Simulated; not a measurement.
# Cost against accuracy in the optics of HfSiO4 (Hafnon)

Aim: to see which settings the spectrum of HfSiO4 (Hafnon) depends on, and what each costs.

Program: an electronic-structure code. Level of theory: DFT, PBE, plane-wave PAW, default files, scalar-relativistic, independent-particle optical response without local fields. Results are calculated unless marked as measured.

This is a report of a sequence of runs, with most program output left out.

## (1) The structure

The structure is tetragonal, space group I4_1/amd (No. 141). Conventional cell: a = 6.572 Å, b = 6.572 Å, c = 5.963 Å, α = 90.00°, β = 90.00°, γ = 90.00°. Nearest to Hf lie 8 O at 2.11 to 2.26 Å. Nearest to Si lie 4 O at 1.62 Å. Nearest to O lie 1 Si at 1.62 Å and 2 Hf at 2.11 to 2.26 Å. Farther neighbours and most contacts between anions are not listed.

## (2) Spectrum

With the density converged, the vertical transitions are summed over the zone.

Contents of input.yaml:

```yaml
crystal:
  lattice:
    - [-3.28625, 3.28625, 2.9816]
    - [3.28625, -3.28625, 2.9816]
    - [3.28625, 3.28625, -2.9816]
  atoms:
    - { symbol: Hf, position: [0.0, 0.0, 0.0] }
    - { symbol: Hf, position: [0.75, 0.25, 0.5] }
    - { symbol: Si, position: [0.5, 0.5, 0.0] }
    - { symbol: Si, position: [0.25, 0.75, 0.5] }
    - { symbol: O, position: [0.6802, 0.4957, 0.8155] }
    - { symbol: O, position: [0.2457, 0.9302, 0.3155] }
    - { symbol: O, position: [0.6802, 0.8647, 0.1845] }
    - { symbol: O, position: [0.6147, 0.9302, 0.6845] }
    - { symbol: O, position: [0.0698, 0.3853, 0.3155] }
    - { symbol: O, position: [0.5043, 0.3198, 0.1845] }
    - { symbol: O, position: [0.0698, 0.7543, 0.6845] }
    - { symbol: O, position: [0.1353, 0.3198, 0.8155] }
kpoints:
  mp_grid: { grid: [5, 5, 5] }
scf:
  occupations: { method: fixed }
hamiltonian:
  xc: pbe
  pseudopotentials: { kind: paw }
output:
  optics:
    e_range: [0, 14]
    de: 0.05
    sigma: 0.1
    nscf_kmesh: { grid: [6, 6, 6] }
    bands: { spectra_wanted_up_to: 14 }
```

On the command line:

```bash
> dft run input.yaml --threads 4 --pin off --max-ram 8192MiB --backend cpu --events-out ev --progress --plain --runs-dir out
```

Wall time 43 s (4 threads of Intel Xeon Platinum 8375C at 2.90GHz (Ice Lake), shared host); peak memory 2.3 GiB; 2.4 min of CPU time.

This step gave:

```
electronic dielectric constant ε∞, mean over x, y and z (by symmetry where fewer were run) : 4.063
absorption onset, first axis (α over 10⁴ cm⁻¹, or the direct gap if that lies higher)      : 5.815 eV
main peak of Im epsilon, first axis                                                        : 8.420 eV
least direct gap on the mesh                                                               : 5.815 eV
bands summed                                                                               : 99
spectra valid up to                                                                        : 23.61 eV
program's estimate of the k-sum error in Im epsilon                                        : 0.23 %
electrons in the f-sum                                                                     : 50.58
```

The Im ε by photon energy; read off at these points:

```
photon energy (eV)  E ∥ x or y   E ∥ z
             5.500      8.6e-6       0
             5.750       0.321  0.0673
             6.000        4.49    1.34
             6.050        4.83    1.71
             6.250        4.38    2.26
             6.500        4.26    2.38
             6.750        2.53    2.67
             7.000        2.52    4.47
             7.250        3.36    6.45
             7.500        3.56    5.16
             7.750        5.20    5.29
             8.000        4.51    5.62
             8.250        4.97    9.27
             8.350        5.74    10.1
             8.400        6.04    9.71
             8.500        5.69    8.39
             8.750        3.73    7.47
             9.000        3.32    6.67
             9.250        4.00    6.12
             9.500        4.57    4.36
             9.750        4.63    3.86
             9.850        4.76    4.17
            10.000        4.48    4.72
            10.250        4.18    4.25
            10.500        3.63    3.45
            10.750        3.80    4.17
            11.000        3.50    3.56
            11.250        2.90    3.64
            11.500        2.40    4.17
            11.750        2.79    3.31
            12.000        2.73    3.07
            12.250        3.18    2.72
            12.450        3.56    2.63
            12.500        3.55    2.62
            12.750        3.14    2.21
            13.000        2.72    2.65
            13.250        2.95    3.13
            13.500        2.92    2.66
            13.750        2.47    2.22
            14.000        2.35    2.33
```

## (3) Functional LDA

The cell stays as it is, so only the potential changes with the functional.

This step: DFT, LDA, plane-wave PAW, default files, scalar-relativistic, independent-particle optical response without local fields.

input.yaml: that of step 2 with these lines changed.

```diff
@@ -23,3 +23,3 @@
 hamiltonian:
-  xc: pbe
+  xc: lda
   pseudopotentials: { kind: paw }
```

Run time: 44 s. Hardware: 4 threads; peak memory 2.3 GiB; 2.4 min of CPU time.

This step gave:

| Item | Value |
| --- | --- |
| electronic dielectric constant ε∞, mean over x, y and z (by symmetry where fewer were run) | 4.188 |
| absorption onset, first axis (α over 10⁴ cm⁻¹, or the direct gap if that lies higher) | 5.638 eV |
| main peak of Im epsilon, first axis | 8.315 eV |
| least direct gap on the mesh | 5.638 eV |
| spectra valid up to | 23.33 eV |
| program's estimate of the k-sum error in Im epsilon | 0.22 % |
| electrons in the f-sum | 50.63 |

The Im ε, E ∥ x or y has structure finer than the step of the table below, so its rows give means over 0.5 eV, whole bins alone (the curve runs from 0 to 14 eV). Peaks (eV: height): base run 6.05: 4.83, 7.75: 5.20, 8.40: 6.04, 9.85: 4.76, 12.45: 3.56; functional LDA 5.90: 5.07, 7.65: 5.28, 8.30: 6.14, 9.70: 5.05, 12.35: 3.67.

The runs together, line E ∥ x or y. Table of Im ε, E ∥ x or y by photon energy; means over each step:

```
photon energy (eV)  base run  functional LDA
               5.0         0               0
               5.5    0.0275           0.557
               6.0      3.39            4.52
               6.5      3.72            3.34
               7.0      2.68            3.07
               7.5      4.03            4.52
               8.0      4.74            4.84
               8.5      5.16            4.86
               9.0      3.53            3.64
               9.5      4.42            4.63
              10.0      4.54            4.50
              10.5      3.73            3.80
              11.0      3.47            3.29
              11.5      2.58            2.88
              12.0      2.84            3.26
              12.5      3.39            3.37
              13.0      2.88            2.93
              13.5      2.79            2.71
```

ε∞ goes from 4.06 to 4.19, the least direct gap goes from 5.82 to 5.64 eV, the onset goes from 5.82 to 5.64 eV and the main peak goes from 8.42 to 8.32 eV, at about the same cost.

## (4) Functional r2SCAN

The geometry of step 2 again, with the functional and the cutoff changed.

One rung up from the GGA: a meta-GGA.

This step: DFT, r2SCAN, plane-wave PAW, default files, scalar-relativistic, independent-particle optical response without local fields.

input.yaml: that of step 3 with these lines changed.

```diff
@@ -23,3 +23,3 @@
 hamiltonian:
-  xc: lda
+  xc: r2scan
   pseudopotentials: { kind: paw }
```

Total energies of two functionals don't compare. The cutoff isn't typed and follows the default for these files.

Run time: 78 s. Hardware: 4 threads; peak memory 2.8 GiB; 4.5 min of CPU time.

This step gave:

* electronic dielectric constant ε∞, mean over x, y and z (by symmetry where fewer were run): 3.733
* absorption onset, first axis (α over 10⁴ cm⁻¹, or the direct gap if that lies higher): 6.390 eV
* main peak of Im epsilon, first axis: 9.026 eV
* least direct gap on the mesh: 6.390 eV
* spectra valid up to: 24.96 eV
* program's estimate of the k-sum error in Im epsilon: 0.25 %
* electrons in the f-sum: 52.36

The Im ε, E ∥ x or y has structure finer than the step of the table below, so its rows give means over 0.5 eV, whole bins alone (the curve runs from 0 to 14 eV). Peaks (eV: height): base run 6.05: 4.83, 7.75: 5.20, 8.40: 6.04, 9.85: 4.76, 12.45: 3.56; functional r2SCAN 6.65: 4.29, 8.40: 4.66, 9.05: 5.58, 10.75: 4.20, 13.30: 3.27.

The runs together, line E ∥ x or y. The Im ε, E ∥ x or y by photon energy; means over each step:

```
photon energy (eV)  base run  functional r2SCAN
               5.0         0                  0
               5.5    0.0275                  0
               6.0      3.39            0.00264
               6.5      3.72               2.43
               7.0      2.68               3.58
               7.5      4.03               2.19
               8.0      4.74               3.11
               8.5      5.16               4.32
               9.0      3.53               4.92
               9.5      4.42               3.29
              10.0      4.54               3.94
              10.5      3.73               4.06
              11.0      3.47               3.72
              11.5      2.58               3.50
              12.0      2.84               2.78
              12.5      3.39               2.28
              13.0      2.88               2.67
              13.5      2.79               3.11
```

ε∞ goes from 4.06 to 3.73, the least direct gap goes from 5.82 to 6.39 eV, the onset goes from 5.82 to 6.39 eV and the main peak goes from 8.42 to 9.03 eV, at 1.8 times the base run's time.

## (5) Static response with local fields, r2SCAN

Perturbation theory gives the static response with local fields and the functional's kernel, and it needs no empty bands.

This step: DFT, r2SCAN, plane-wave PAW, default files, scalar-relativistic, static field response by perturbation theory with local fields.

input.yaml: that of step 4 with these lines changed.

```diff
@@ -25,8 +25,2 @@
   pseudopotentials: { kind: paw }
-output:
-  optics:
-    e_range: [0, 14]
-    de: 0.05
-    sigma: 0.1
-    nscf_kmesh: { grid: [6, 6, 6] }
-    bands: { spectra_wanted_up_to: 14 }
+dielectric: {}
```

Run time: 2 min. Hardware: 4 threads; peak memory 3.1 GiB.

Read-outs, printed or worked out from the files:

```
electronic dielectric constant ε∞, mean over x, y and z (by symmetry where fewer were run) : 3.703
```

ε∞ with local fields:

```
3.63 0.00 0.00
0.00 3.63 0.00
0.00 0.00 3.84
```

Diagonal elements. Born, by row:

```
atom  Z*xx (e)  Z*yy (e)  Z*zz (e)
 Hf1      5.27      5.27     4.661
 Hf2      5.27      5.27     4.661
 Si3     3.181     3.181     4.282
 Si4     3.181     3.181     4.282
  O5    -3.058    -1.167    -2.236
  O6    -1.167    -3.058    -2.236
  O7    -3.058    -1.167    -2.236
  O8    -1.167    -3.058    -2.236
  O9    -3.058    -1.167    -2.236
 O10    -1.167    -3.058    -2.236
 O11    -3.058    -1.167    -2.236
 O12    -1.167    -3.058    -2.236
```

The principal values of the ε∞ with local fields are 3.63, 3.63 and 3.84.

## (6) Runs side by side

Missteps, static runs and runs along another axis are left out of this table.

Times are for 4 threads of Intel Xeon Platinum 8375C at 2.90GHz (Ice Lake), shared host. The runs compared:

```
no.                run  electronic dielectric constant ε∞, mean over x, y and z (by symmetry where fewer were run)  absorption onset, first axis (α over 10⁴ cm⁻¹, or the direct gap if that lies higher) (eV)  main peak of Im epsilon, first axis (eV)  time  memory (GiB)
  1           spectrum                                                                                       4.063                                                                                       5.815                                     8.420  43 s           2.3
  2     functional LDA                                                                                       4.188                                                                                       5.638                                     8.315  44 s           2.3
  3  functional r2SCAN                                                                                       3.733                                                                                       6.390                                     9.026  78 s           2.8
```

## (7) What came out

```yaml
electronic_dielectric_constant_eps_infinity_mean_over_x_y_and_z_by_symmetry_where_fewer_were_run_independent_particles: 4.06
absorption_onset_first_axis_alpha_over_1e4_cm_minus1_or_the_direct_gap_if_that_lies_higher: 5.82 eV
main_peak_of_im_epsilon_first_axis: 8.42 eV
electronic_dielectric_constant_eps_infinity_mean_over_x_y_and_z_by_symmetry_where_fewer_were_run_static_response_with_local_fields_r2scan: 3.70
```

What this shows: ε∞ moves most in “functional r2SCAN” (-8 %) and “functional LDA” (+3 %). Lines 0.1 eV wide carry a tail of absorption under the direct gap, past the threshold already at 5.70 eV. Across the runs of step 6 the electronic dielectric constant ε∞, mean over x, y and z (by symmetry where fewer were run) runs from 3.73 (functional r2SCAN) to 4.19 (functional LDA), while the wall time spans a factor of 1.8. In the base spectrum excitons and phonon-assisted transitions are missing, and so are local fields; PBE gaps are as a rule too small, which pulls the onset down and ε∞ up. In the base run ε includes the program's bounded estimate of what the bands above those summed add. Spin-orbit coupling is left out although heavy atoms are present.

[Logs are printed without paths, hosts, clocks, repeated set-up lines and the standing remarks that a program may print on its own settings, such as how far it seeks lower states.]

[Hosts, paths, dates, database ids (printed as entryN), source tags and the programs' standing remarks are cut or masked in the printed files.]
